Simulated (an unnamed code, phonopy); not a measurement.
Computed results, one entry a study.

**GaCo (Pm-3m): a volume series of phonon spectra**

It takes space group Pm-3m (No. 221, cubic). The conventional cell has a = 2.840 Å, b = 2.840 Å, c = 2.840 Å, α = 90.00°, β = 90.00°, γ = 90.00°. Nearest to Ga lie 8 Co at 2.46 Å. Nearest to Co lie 8 Ga at 2.46 Å. Farther neighbours are not listed.

```yaml
method: DFT PBEsol, scalar-relativistic, plane waves, PAW (and 1 further level or step)
program: the unnamed code and phonopy 4.10.0
settings_of_one_run: cutoff 420 eV, 16×16×16 k-mesh, Methfessel-Paxton occupations, smearing width 0.2 eV, 4×4×4 q-mesh
cost: 16 runs, 40 min in all on 4 threads of Arm Neoverse V2, shared host (the runs of this entry)
notes: The program’s warnings: eigensolver not converged. The fit leaves out the electrons’ free energy, which adds to C_P and to the expansion of a metal at high temperature. The run has no spin polarisation although the cell holds an element with an open d or f shell; a magnetic state could change the volume and the force constants.
volume_expansion_coefficient_at_300_k: 37.88 1e-6/K
isothermal_bulk_modulus_at_300_k: 187.6 GPa
c_p_at_300_k: 23.79 J/mol-atom/K
grueneisen_parameter_at_300_k: 2.138
mean_mode_grueneisen_parameter_at_300_k: 2.09
```

Near room temperature GaCo expands by 37.9 × 10⁻⁶/K in volume by PBEsol, with C_P = 23.8 J/(mol K) per mole of atoms and B_T = 188 GPa. C_P at room temperature is 95 % of the classical 3R an atom.

[Logs are printed without paths, hosts, clocks, repeated set-up lines and the standing remarks that a program may print on its own settings, such as how far it seeks lower states.]

[Hosts, paths, dates, database ids (printed as entryN), source tags and the programs' standing remarks are cut or masked in the printed files.]

[A step with changed settings may run another functional than the one named; its input shows which.]
